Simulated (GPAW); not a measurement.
# Quasiparticle gap of GaS (R-3m) in GPAW

How does a plane-wave GW calculation on GaS (R-3m) run from the first input to the gap?

Program: GPAW 26.7.0. Level of theory: LDA and many-body steps on it, plane waves. Results are calculated unless marked as measured.

Most raw output is cut from this account.

## (1) The starting structure

Symmetry: R-3m, No. 166, trigonal system. Conventional cell: a = 3.604 Å, b = 3.604 Å, c = 23.968 Å, α = 90.00°, β = 90.00°, γ = 120.00°. Nearest to Ga lie 3 S at 2.34 Å and 1 Ga at 2.44 Å. Nearest to S lie 3 Ga at 2.34 Å. Farther neighbours and most contacts between anions are not listed.

The cell and positions are those that the Materials Project relaxed with its own functionals (PBE, PBE+U or r2SCAN), kept fixed.

## (2) Ground state

This step: GPAW 26.7.0; DFT, LDA, plane waves, PAW.

The ground-state density comes first.

Contents of run.py:

```python
import json
import numpy as np
from gpaw.mpi import world
from ase import Atoms
from gpaw import GPAW, PW, FermiDirac

atoms = Atoms(['Ga', 'Ga', 'S', 'S'],
    cell=[[1.8018243468, 1.0402837716, 7.9893054913],
      [-1.8018243468, 1.0402837716, 7.9893054913],
      [0.0000000000, -2.0805675433, 7.9893054913]],
    scaled_positions=[[0.9491758100, 0.9491758100, 0.9491758100],
      [0.0508241900, 0.0508241900, 0.0508241900],
      [0.2380518700, 0.2380518700, 0.2380518700],
      [0.7619481300, 0.7619481300, 0.7619481300]],
    pbc=(True, True, True))
calc = GPAW(mode=PW(450),
    xc='LDA',
    kpts={'size': (8, 8, 8), 'gamma': True},
    occupations=FermiDirac(0.001),
    nbands=-8,
    convergence={'density': 1e-6, 'bands': -3},
    maxiter=100,
    txt='gs.txt')
atoms.calc = calc
res = {'energy': atoms.get_potential_energy()}
kpts = calc.get_ibz_k_points()
res['kpts'] = kpts
res['eigenvalues'] = [calc.get_eigenvalues(kpt=k) for k in range(len(kpts))]
res['n_electrons'] = calc.get_number_of_electrons()
calc.write('gs.gpw')

if world.rank == 0:
    with open('result.json', 'w') as f:
        json.dump(res, f, default=lambda x: x.tolist())
```

Launch:

```sh
mpirun -n 4 gpaw python run.py
```

The job ended after 45 s (4 MPI ranks of Arm Neoverse V1, shared host; peak memory 0.96 GiB).

This step gave:

```yaml
total_energy: -19.04 eV
gap: 1.462 eV
k_of_the_valence_top: 0.5, 0.5, 0.5
k_of_the_conduction_bottom: 0.5, 0.5, 0.5
least_direct_gap: 1.462 eV
```

The gap is direct, at (0.500, 0.500, 0.500).

## (3) Empty states on the mesh, 4×4×4 mesh, 116 bands

The sums over transitions need many empty states on a uniform mesh; this step solves for them.

Contents of run.py:

```python
import json
import numpy as np
from gpaw.mpi import world
from gpaw import GPAW

calc = GPAW('gs.gpw').fixed_density(kpts={'size': (4, 4, 4), 'gamma': True},
    nbands=135,
    convergence={'bands': 116},
    txt='nscf.txt')
calc.write('full.gpw', mode='all')
res = {}
kpts = calc.get_ibz_k_points()
res['kpts'] = kpts
res['eigenvalues'] = [calc.get_eigenvalues(kpt=k) for k in range(len(kpts))]
res['n_electrons'] = calc.get_number_of_electrons()

if world.rank == 0:
    with open('result.json', 'w') as f:
        json.dump(res, f, default=lambda x: x.tolist())
```

Launch:

```sh
mpirun -n 4 gpaw python run.py
```

The job ended after 88 s (4 MPI ranks; peak memory 1.1 GiB).

This step gave:

```
gap                                                           : 1.462 eV
k of the valence top                                          : 0.5, 0.5, 0.5
k of the conduction bottom                                    : 0.5, 0.5, 0.5
least direct gap                                              : 1.462 eV
k points computed                                             : 13
lowest point of the top converged band, above the valence top : 55.4861 eV
```

On this mesh the gap is 1.462 eV.

## (4) Screening and self-energy, 4×4×4 mesh, 106 bands, screening to 65 eV

G0W0 replaces the xc potential by the self-energy, built once from these orbitals. Only a window of levels is corrected, while the sums run over the empty bands that the input names.

This step: G0W0 on LDA, plane waves, PAW.

Contents of run.py:

```python
import json
import numpy as np
from gpaw.mpi import world
from gpaw.response.g0w0 import G0W0

gw = G0W0('full.gpw',
    filename='gw',
    kpts=[0, 12],
    bands=(7, 11),
    ecut=65,
    nbands=106,
    integrate_gamma='WS',
    ppa=True)
gw.calculate()
res = {mode: {k: v for k, v in r.items() if k != 'sigma_eskwn'}
       for mode, r in gw.all_results.items()}

if world.rank == 0:
    with open('result.json', 'w') as f:
        json.dump(res, f, default=lambda x: x.tolist())
```

Launch:

```sh
mpirun -n 4 gpaw python run.py
```

It took 3.1 min on 4 MPI ranks; peak memory 1.9 GiB.

This step gave:

| Property | Result |
| --- | --- |
| G0W0 gap on the points computed | 2.890 eV |
| least direct G0W0 gap on the computed points | 2.890 eV |
| Z at the valence top | 0.7830 |
| Z at the conduction bottom | 0.8027 |
| starting gap on the mesh | 1.462 eV |
| k of the valence top | 0.5, 0.5, 0.5 |
| k of the conduction bottom | 0.5, 0.5, 0.5 |

The gap on the mesh goes from 1.46 eV to 2.89 eV, a correction of +1.43 eV.

Limits: finite bands, cutoff and mesh; no spin-orbit coupling. v1 is the top filled band, c1 the lowest empty one. Levels before and after the correction, in eV, zero at the valence-band top of each column:

|  | conduction bottom | valence top |
| --- | --- | --- |
| Kohn-Sham | 1.46 | 0.00 |
| G0W0 | 2.89 | 0.00 |

|  | level | energy (eV) |
| --- | --- | --- |
| Kohn-Sham | (0.5 0.5 0.5) v2 | -1.440 |
| Kohn-Sham | (0.5 0.5 0.5) v1 | 0.000 |
| Kohn-Sham | (0.5 0.5 0.5) c1 | 1.462 |
| Kohn-Sham | (0.5 0.5 0.5) c2 | 2.760 |
| G0W0 | (0.5 0.5 0.5) v2 | -1.496 |
| G0W0 | (0.5 0.5 0.5) v1 | 0.000 |
| G0W0 | (0.5 0.5 0.5) c1 | 2.890 |
| G0W0 | (0.5 0.5 0.5) c2 | 4.167 |

## (5) Where the time went

Times are wall times on 4 MPI ranks of Arm Neoverse V1, shared host, good to a factor of about two.

| step | time | share | memory (GiB) |
| --- | --- | --- | --- |
| ground state | 45 s | 14 % | 0.96 |
| empty states on the mesh | 88 s | 28 % | 1.1 |
| screening and self-energy | 3.1 min | 58 % | 1.9 |

## (6) Results

| Item | Value |
| --- | --- |
| LDA gap | 1.46 eV, direct |
| G0W0 gap on the mesh | 2.89 eV |
| GW settings | 4×4×4 mesh, 106 bands, screening to 65 eV, Godby-Needs plasmon pole |
| known limits | not at the basis limit; no spin-orbit coupling |

G0W0 moves the gap on the mesh from 1.46 eV to 2.89 eV (+1.43 eV), with Z of 0.78 and 0.80 at the edges. Only 2 of the mesh's irreducible points were corrected, so a valley elsewhere could overtake. The dearest step here is «screening and self-energy». Bands and cutoff are finite, so the gap is not at the basis limit. The miss can reach some tenths of an eV and take either sign; the mesh is an error of its own. These stock PAW sets were not made for GW; the filled d or f shell of Ga lies in the frozen core, which bears on start and correction. In the G0W0 run levels were corrected at 2 k points alone, so a gap called «on the mesh» is the least over those, and an edge elsewhere would be missed. The many-body steps are scalar-relativistic: spin-orbit coupling is not in them.

[Paths, hosts, dates, memory and timing lines, banners, echoed tables and standing remarks are left out of the program output.]

[Logs are printed without paths, hosts, clocks, repeated set-up lines and the standing remarks that a program may print on its own settings, such as how far it seeks lower states.]

[Runs of the session that timed out or met a known fault of the program may be left out.]

[Hosts, paths, dates, database ids (printed as entryN), source tags and the programs' standing remarks are cut or masked in the printed files.]
